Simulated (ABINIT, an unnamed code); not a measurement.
# BeTe (F-43m): Bethe-Salpeter spectra with ABINIT, part 2 of 3

Aim: the absorption spectrum of BeTe (F-43m) with electron-hole interaction, and what each part of the kernel does.

ABINIT 10.8.3 and the unnamed code; PBE and many-body steps on it, plane waves. Known limits of the many-body steps: not at the basis limit; no spin-orbit coupling; bindings not settled in the k mesh.

So far. Step 5 (Beyond Tamm-Dancoff): The lowest state lies at 4.130 eV, 0.273 eV under the direct gap. Step 6 (Dielectric constant by perturbation theory): The field response gives a mean ε∞ of 7.42, which the model screening below takes as its input.

## (7) Model screening

This step: ABINIT 10.8.3; Bethe-Salpeter equation on PBE with a scissors shift, plane waves, norm-conserving pseudopotentials.

run.abi

```
acell 3*1.0 Angstrom
rprim 
  -0.000000000000 2.831458787600 2.831458787600
  2.831458787600 0.000000000000 2.831458787600
  2.831458787600 2.831458787600 0.000000000000
ntypat 2
znucl 4 52
natom 2
typat 1 2
xred 
  0.000000000000 0.000000000000 0.000000000000
  0.750000000000 0.750000000000 0.750000000000
pp_dirpath "pseudos"
pseudos "Be.upf, Te.upf"
ecut 49
ngkpt 6 6 6
nshiftk 1
shiftk 0 0 0
kptopt 1
chksymbreak 0
istwfk *1
occopt 1
irdwfk 1
optdriver 99
bs_calctype 1
mbpt_sciss 0.759 eV
bs_loband 12
nband 17
bs_exchange_term 1
bs_coulomb_term 21
bs_coupling 0
bs_algorithm 2
bs_freq_mesh 0 10 0.1 eV
zcut 0.15 eV
ecuteps 4
ecutwfn 24.5
inclvkb 2
mdf_epsinf 7.42
irdden 1
bs_haydock_niter 300
bs_haydock_tol -0.02 0
indata_prefix "in"
outdata_prefix "out"
tmpdata_prefix "tmp"
```

On the command line:

```bash
$ OMP_NUM_THREADS=1 mpirun -n 8 abinit run.abi > log
```

Numbers of over 12 decimals in the logs are rounded to 6 here.

The log of the run:

```text
.Version 10.8.3 of ABINIT. v10.8.2 released Aug 2026.

 Symmetries : space group F-4 3 m (#216); Bravais cF (face-center cubic)
[... echo of the input left out ...]
== DATASET  1 ==================================================================
-   mpi_nproc: 8, omp_nthreads: 1 (-1 if OMP is not activated)

--- !DatasetInfo
iteration_state: {dtset: 1, }
dimensions: {natom: 2, nkpt: 16, mband: 17, nsppol: 1, nspinor: 1, nspden: 1, mpw: 1807, }
cutoff_energies: {ecut:  24.5, pawecutdg:  -1.0, }
electrons: {nelect:   2.80000000E+01, charge:   0.00000000E+00, occopt:   1.00000000E+00, tsmear:   1.00000000E-02, }

 Exciton: Calculation of dielectric properties by solving the Bethe-Salpeter equation
 in frequency domain and reciprocal space on a transitions basis set.
 Based on a program developed by L. Reining, V. Olevano, F. Sottile,
 S. Albrecht, and G. Onida. Incorporated in ABINIT by M. Giantomassi.

.Using double precision arithmetic ; gwpc =  8

[... cell and pseudopotentials left out ...]
--------------------------------------------------------------------------------

 ==== K-mesh for the wavefunctions ====
 Number of points in the irreducible wedge :    16
[... list of points left out ...]
 Together with 24 symmetry operations and time-reversal symmetry
 yields   216 points in the full Brillouin Zone.

 ==== Q-mesh for the screening function ====
 Number of points in the irreducible wedge :    16
[... list of points left out ...]
 Together with 24 symmetry operations and time-reversal symmetry
 yields   216 points in the full Brillouin Zone.

 vcoul_init : cutoff-mode = AUXILIARY_FUNCTION
 q-points for optical limit:   1
     1)      0.000010    0.000020    0.000030
 setmesh: FFT mesh size selected  =    24x   24x   24
[...]
q = (  0.000000  0.983328  0.000000) [r.l.u.]
 q = (  0.000000  0.000000  0.983328) [r.l.u.]
 q = (  0.000000  0.851587  0.851587) [r.l.u.]
 q = (  0.851587  0.000000  0.851587) [r.l.u.]
 q = (  0.851587  0.851587  0.000000) [r.l.u.]
 Number of electrons calculated from density =   27.9509; Expected =   28.0000
 average of density, n =  0.091230
 r_s =    1.3780
 omega_plasma =   29.1357 [eV]

. Writing resonant excitonic Hamiltonian on file out_BSR; file size=   0.03 [Gb].
 Writing KS-RPA macroscopic dielectric function without local fields to file: out_RPA_NLF_MDF
 Writing GW-RPA macroscopic dielectric function without local fields to file: out_GW_NLF_MDF
 >>> Haydock algorithm converged twice within haydock_tol=  -2.00E-02 after less than 100 iterations.
 >>> Haydock algorithm converged twice within haydock_tol=  -2.00E-02 after less than 100 iterations.
 >>> Haydock algorithm converged twice within haydock_tol=  -2.00E-02 after less than 100 iterations.
 >>> Haydock algorithm converged twice within haydock_tol=  -2.00E-02 after less than 100 iterations.
 >>> Haydock algorithm converged twice within haydock_tol=  -2.00E-02 after 100 iterations.
 >>> Haydock algorithm converged twice within haydock_tol=  -2.00E-02 after less than 100 iterations.
 Writing EXC Macroscopic dielectric function to file: out_EXC_MDF

 Macroscopic dielectric function:
 omega [eV] <KS_RPA_nlf>  <GW_RPA_nlf>  <BSE>
   0.0000   7.8544   0.0000   6.9479   0.0000   7.4359   0.0000
   0.1000   7.8573   0.0087   6.9498   0.0055   7.4383   0.0072
   0.2000   7.8659   0.0175   6.9553   0.0111   7.4455   0.0145
[...]
0.8000   8.0450   0.0741   7.0684   0.0463   7.5932   0.0609
   0.9000   8.0977   0.0848   7.1013   0.0527   7.6365   0.0695

== END DATASET(S) ==============================================================
================================================================================

 -outvars: echo values of variables after computation  --------
           etotal      0.0000000000E+00
            nband          17
             nkpt          16
          spgroup         216
 [... the other variables as echoed above ...]

 Calculation completed.
```

8 MPI ranks of Arm Neoverse N1, shared host.

Numbers from this step:

| Property | Result |
| --- | --- |
| direct gap of the transition levels | 4.403 eV |
| transitions in the window | 1944 |
| Coulomb term of one mesh cell | 0.2576 eV |

## (8) Empty states on the mesh, 6×6×6 mesh, 28 bands

This step: DFT, PBE, plane waves, norm-conserving pseudopotentials.

run.abi

```
acell 3*1.0 Angstrom
rprim 
  -0.000000000000 2.831458787600 2.831458787600
  2.831458787600 0.000000000000 2.831458787600
  2.831458787600 2.831458787600 0.000000000000
ntypat 2
znucl 4 52
natom 2
typat 1 2
xred 
  0.000000000000 0.000000000000 0.000000000000
  0.750000000000 0.750000000000 0.750000000000
pp_dirpath "pseudos"
pseudos "Be.upf, Te.upf"
ecut 49
ngkpt 6 6 6
nshiftk 1
shiftk 0.11 0.21 0.31
kptopt 3
chksymbreak 0
iscf -2
irdden 1
istwfk *1
nband 28
nbdbuf 4
tolwfr 1e-09
nstep 60
prtvol 0
indata_prefix "in"
outdata_prefix "out"
tmpdata_prefix "tmp"
```

The log of the run:

```text
.Version 10.8.3 of ABINIT. v10.8.2 released Aug 2026.

 Symmetries : space group F-4 3 m (#216); Bravais cF (face-center cubic)
[... echo of the input left out ...]
== DATASET  1 ==================================================================
-   mpi_nproc: 8, omp_nthreads: 1 (-1 if OMP is not activated)

--- !DatasetInfo
iteration_state: {dtset: 1, }
dimensions: {natom: 2, nkpt: 216, mband: 28, nsppol: 1, nspinor: 1, nspden: 1, mpw: 5042, }
cutoff_energies: {ecut:  49.0, pawecutdg:  -1.0, }
[...]
-1.12409   -1.12409   -0.24138    0.19929    0.20310    0.20491    0.33861    0.34177
   0.34292    0.34946    0.51309    0.57211    0.58526    0.62201    0.62385    0.63781
   0.76759    1.04667    1.05290    1.06294
 prteigrs : prtvol=0 or 1, do not print more k-points.

== END DATASET(S) ==============================================================
================================================================================

 -outvars: echo values of variables after computation  --------
            nband          28
             nkpt         216
          spgroup         216
 [... the other variables as echoed above ...]

 Calculation completed.
```

Hardware: 8 MPI ranks.

This step gave:

```yaml
gap: 2.088 eV
k_of_the_valence_top: 0.0183, 0.035, 0.0517
k_of_the_conduction_bottom: 0.0183, -0.465, -0.4483
least_direct_gap: 3.638 eV
k_points_computed: 216
lowest_point_of_the_top_converged_band_above_the_valence_top: 11.78 eV
```

On this mesh the gap is 2.088 eV.

## (9) Shifted k mesh (6×6×6)

This step: Bethe-Salpeter equation on PBE with a scissors shift, plane waves, norm-conserving pseudopotentials.

Changes to run.abi since step 8:

```diff
@@ -20,10 +20,23 @@
 chksymbreak 0
-iscf -2
+istwfk *1
+occopt 1
+irdwfk 1
+optdriver 99
+bs_calctype 1
+mbpt_sciss 0.759 eV
+bs_loband 12
+nband 18
+bs_exchange_term 1
+bs_coulomb_term 21
+bs_coupling 0
+bs_algorithm 2
+bs_freq_mesh 0 10 0.1 eV
+zcut 0.15 eV
+ecuteps 3
+ecutwfn 24.5
+inclvkb 2
+mdf_epsinf 7.42
 irdden 1
-istwfk *1
-nband 28
-nbdbuf 4
-tolwfr 1e-09
-nstep 60
-prtvol 0
+bs_haydock_niter 300
+bs_haydock_tol -0.02 0
 indata_prefix "in"
```

The log of the run:

```text
.Version 10.8.3 of ABINIT. v10.8.2 released Aug 2026.

 Symmetries : space group F-4 3 m (#216); Bravais cF (face-center cubic)
[... echo of the input left out ...]
== DATASET  1 ==================================================================
-   mpi_nproc: 8, omp_nthreads: 1 (-1 if OMP is not activated)

--- !DatasetInfo
iteration_state: {dtset: 1, }
dimensions: {natom: 2, nkpt: 216, mband: 18, nsppol: 1, nspinor: 1, nspden: 1, mpw: 1807, }
cutoff_energies: {ecut:  24.5, pawecutdg:  -1.0, }
electrons: {nelect:   2.80000000E+01, charge:   0.00000000E+00, occopt:   1.00000000E+00, tsmear:   1.00000000E-02, }

 Exciton: Calculation of dielectric properties by solving the Bethe-Salpeter equation
 in frequency domain and reciprocal space on a transitions basis set.
 Based on a program developed by L. Reining, V. Olevano, F. Sottile,
 S. Albrecht, and G. Onida. Incorporated in ABINIT by M. Giantomassi.

.Using double precision arithmetic ; gwpc =  8

[... cell and pseudopotentials left out ...]
--------------------------------------------------------------------------------

 ==== K-mesh for the wavefunctions ====
 Number of points in the irreducible wedge :   216
[... list of points left out ...]
 Together with 24 symmetry operations and time-reversal symmetry
 yields   216 points in the full Brillouin Zone.

 ==== Q-mesh for the screening function ====
 Number of points in the irreducible wedge :    16
[... list of points left out ...]
 Together with 24 symmetry operations and time-reversal symmetry
 yields   216 points in the full Brillouin Zone.

 vcoul_init : cutoff-mode = AUXILIARY_FUNCTION
 q-points for optical limit:   1
     1)      0.000010    0.000020    0.000030
 setmesh: FFT mesh size selected  =    24x   24x   24
[...]
q = (  0.983328  0.000000  0.000000) [r.l.u.]
 q = (  0.000000  0.983328  0.000000) [r.l.u.]
 q = (  0.000000  0.000000  0.983328) [r.l.u.]
 q = (  0.000000  0.851587  0.851587) [r.l.u.]
 q = (  0.851587  0.000000  0.851587) [r.l.u.]
 q = (  0.851587  0.851587  0.000000) [r.l.u.]
 Number of electrons calculated from density =   27.9509; Expected =   28.0000
 average of density, n =  0.091230
 r_s =    1.3780
 omega_plasma =   29.1356 [eV]

. Writing resonant excitonic Hamiltonian on file out_BSR; file size=   0.05 [Gb].
 Writing KS-RPA macroscopic dielectric function without local fields to file: out_RPA_NLF_MDF
 Writing GW-RPA macroscopic dielectric function without local fields to file: out_GW_NLF_MDF
 >>> Haydock algorithm converged twice within haydock_tol=  -2.00E-02 after 144 iterations.
 >>> Haydock algorithm converged twice within haydock_tol=  -2.00E-02 after 141 iterations.
 >>> Haydock algorithm converged twice within haydock_tol=  -2.00E-02 after 141 iterations.
 >>> Haydock algorithm converged twice within haydock_tol=  -2.00E-02 after 147 iterations.
 >>> Haydock algorithm converged twice within haydock_tol=  -2.00E-02 after 143 iterations.
 >>> Haydock algorithm converged twice within haydock_tol=  -2.00E-02 after 138 iterations.
 Writing EXC Macroscopic dielectric function to file: out_EXC_MDF

 Macroscopic dielectric function:
 omega [eV] <KS_RPA_nlf>  <GW_RPA_nlf>  <BSE>
   0.0000   7.8464   0.0000   6.9627   0.0000   7.6376   0.0000
   0.1000   7.8492   0.0082   6.9644   0.0053   7.6401   0.0074
   0.2000   7.8574   0.0165   6.9697   0.0106   7.6475   0.0149
[...]
0.8000   8.0268   0.0700   7.0778   0.0442   7.7995   0.0626
   0.9000   8.0765   0.0800   7.1092   0.0503   7.8440   0.0715

== END DATASET(S) ==============================================================
================================================================================

 -outvars: echo values of variables after computation  --------
           etotal      0.0000000000E+00
            nband          18
             nkpt         216
          spgroup         216
 [... the other variables as echoed above ...]

 Calculation completed.
```

The job ended (8 MPI ranks).

Numbers from this step:

* direct gap of the transition levels: 4.397 eV
* transitions in the window: 2592
* Coulomb term of one mesh cell: 0.2576 eV

## (10) Empty states on the mesh, 8×8×8 mesh, 28 bands

This step: DFT, PBE, plane waves, norm-conserving pseudopotentials.

run.abi

```
acell 3*1.0 Angstrom
rprim 
  -0.000000000000 2.831458787600 2.831458787600
  2.831458787600 0.000000000000 2.831458787600
  2.831458787600 2.831458787600 0.000000000000
ntypat 2
znucl 4 52
natom 2
typat 1 2
xred 
  0.000000000000 0.000000000000 0.000000000000
  0.750000000000 0.750000000000 0.750000000000
pp_dirpath "pseudos"
pseudos "Be.upf, Te.upf"
ecut 49
ngkpt 8 8 8
nshiftk 1
shiftk 0.11 0.21 0.31
kptopt 3
chksymbreak 0
iscf -2
irdden 1
istwfk *1
nband 28
nbdbuf 4
tolwfr 1e-09
nstep 60
prtvol 0
indata_prefix "in"
outdata_prefix "out"
tmpdata_prefix "tmp"
```

The log of the run:

```text
.Version 10.8.3 of ABINIT. v10.8.2 released Aug 2026.

 Symmetries : space group F-4 3 m (#216); Bravais cF (face-center cubic)
[... echo of the input left out ...]
== DATASET  1 ==================================================================
-   mpi_nproc: 8, omp_nthreads: 1 (-1 if OMP is not activated)

--- !DatasetInfo
iteration_state: {dtset: 1, }
dimensions: {natom: 2, nkpt: 512, mband: 28, nsppol: 1, nspinor: 1, nspden: 1, mpw: 5050, }
cutoff_energies: {ecut:  49.0, pawecutdg:  -1.0, }
[...]
-1.12409   -1.12409   -0.24168    0.20209    0.20431    0.20534    0.33895    0.34098
   0.34167    0.34640    0.51212    0.57783    0.58653    0.62125    0.62238    0.63153
   0.76511    1.05184    1.05592    1.06649
 prteigrs : prtvol=0 or 1, do not print more k-points.

== END DATASET(S) ==============================================================
================================================================================

 -outvars: echo values of variables after computation  --------
            nband          28
             nkpt         512
          spgroup         216
 [... the other variables as echoed above ...]

 Calculation completed.
```

Hardware: 8 MPI ranks.

This step gave:

```yaml
gap: 2.062 eV
k_of_the_valence_top: 0.0138, 0.0263, 0.0388
k_of_the_conduction_bottom: 0.0138, -0.4737, -0.4612
least_direct_gap: 3.636 eV
k_points_computed: 512
lowest_point_of_the_top_converged_band_above_the_valence_top: 11.60 eV
```

On this mesh the gap is 2.062 eV.

## (11) Denser, shifted k mesh (8×8×8)

This step: Bethe-Salpeter equation on PBE with a scissors shift, plane waves, norm-conserving pseudopotentials.

Changes to run.abi since step 10:

```diff
@@ -20,10 +20,23 @@
 chksymbreak 0
-iscf -2
+istwfk *1
+occopt 1
+irdwfk 1
+optdriver 99
+bs_calctype 1
+mbpt_sciss 0.759 eV
+bs_loband 12
+nband 18
+bs_exchange_term 1
+bs_coulomb_term 21
+bs_coupling 0
+bs_algorithm 2
+bs_freq_mesh 0 10 0.1 eV
+zcut 0.15 eV
+ecuteps 3
+ecutwfn 24.5
+inclvkb 2
+mdf_epsinf 7.42
 irdden 1
-istwfk *1
-nband 28
-nbdbuf 4
-tolwfr 1e-09
-nstep 60
-prtvol 0
+bs_haydock_niter 300
+bs_haydock_tol -0.02 0
 indata_prefix "in"
```

The log of the run:

```text
.Version 10.8.3 of ABINIT. v10.8.2 released Aug 2026.

 Symmetries : space group F-4 3 m (#216); Bravais cF (face-center cubic)
[... echo of the input left out ...]
== DATASET  1 ==================================================================
-   mpi_nproc: 8, omp_nthreads: 1 (-1 if OMP is not activated)

--- !DatasetInfo
iteration_state: {dtset: 1, }
dimensions: {natom: 2, nkpt: 512, mband: 18, nsppol: 1, nspinor: 1, nspden: 1, mpw: 1807, }
cutoff_energies: {ecut:  24.5, pawecutdg:  -1.0, }
[...]
0.1000   7.6666   0.0078   6.8145   0.0051   7.4589   0.0070
   0.2000   7.6744   0.0157   6.8195   0.0101   7.4659   0.0141
[...]
0.8000   7.8350   0.0663   6.9226   0.0422   7.6096   0.0591
   0.9000   7.8821   0.0758   6.9525   0.0480   7.6516   0.0675

== END DATASET(S) ==============================================================
================================================================================

 -outvars: echo values of variables after computation  --------
           etotal      0.0000000000E+00
            nband          18
             nkpt         512
          spgroup         216
 [... the other variables as echoed above ...]

 Calculation completed.
```

Hardware: 8 MPI ranks.

This step gave:

```
direct gap of the transition levels : 4.394 eV
transitions in the window           : 6144
Coulomb term of one mesh cell       : 0.1932 eV
```

Mean over the three Cartesian directions of q; broadening 0.15 eV; transition window only. Limits: finite bands, cutoff and mesh; no spin-orbit coupling; exciton not shown settled in the k mesh. ε₂ against photon energy; read off at these points:

```tsv
photon energy (eV)	BSE	no electron-hole interaction	Kohn-Sham, no shift
0.000	0	0	0
0.250	0.0176	0.0127	0.0196
0.500	0.0358	0.0257	0.0399
0.750	0.0550	0.0393	0.0616
1.000	0.0761	0.0539	0.0856
1.250	0.0998	0.0700	0.113
1.500	0.127	0.0881	0.145
1.750	0.160	0.109	0.184
2.000	0.200	0.134	0.234
2.250	0.251	0.163	0.300
2.500	0.317	0.200	0.390
2.750	0.410	0.248	0.526
3.000	0.542	0.311	0.746
3.250	0.753	0.400	1.19
3.500	1.11	0.531	2.37
3.750	1.89	0.750	6.20
4.000	4.09	1.16	10.3
4.250	12.4	2.36	13.2
4.500	19.1	6.07	14.7
4.750	20.8	10.2	21.7
4.900	20.3	12.3	26.6
5.000	21.8	13.2	26.5
5.200	26.7	13.8	16.1
5.250	26.3	14.7	14.9
5.500	18.5	21.3	13.4
5.700	10.6	27.3	14.5
5.750	9.99	25.9	14.4
6.000	9.62	14.8	12.8
6.250	10.3	13.4	10.3
6.500	8.58	14.5	9.52
6.750	6.80	12.8	8.02
7.000	6.28	10.2	5.88
7.250	5.58	9.51	4.57
7.500	4.36	8.12	3.46
7.750	3.59	5.97	2.77
8.000	2.85	4.60	2.52
8.250	2.41	3.50	2.48
8.500	2.23	2.77	2.47
8.750	2.22	2.52	2.23
9.000	2.26	2.47	1.88
9.250	2.09	2.48	1.71
9.500	1.78	2.24	1.32
9.750	1.61	1.90	1.18
10.000	1.31	1.72	1.11
```

(Part 2 of 3 ends here.)

[Paths, hosts, dates, memory and timing lines, banners, echoed tables and standing remarks are left out of the program output.]

[Logs are printed without paths, hosts, clocks, repeated set-up lines and the standing remarks that a program may print on its own settings, such as how far it seeks lower states.]

[Runs of the session that timed out or met a known fault of the program may be left out.]

[Hosts, paths, dates, database ids (printed as entryN), source tags and the programs' standing remarks are cut or masked in the printed files.]

[G0W0 gaps are taken among the corrected bands and points alone; a level outside them can change the order at an edge.]

[Where the unnamed code stands beside ABINIT at settings called matched, ABINIT's density can come from a denser mesh and the files from another edition; pairs whose starting gaps differed by over 0.03 eV were left out, so agreement reads better than it is.]
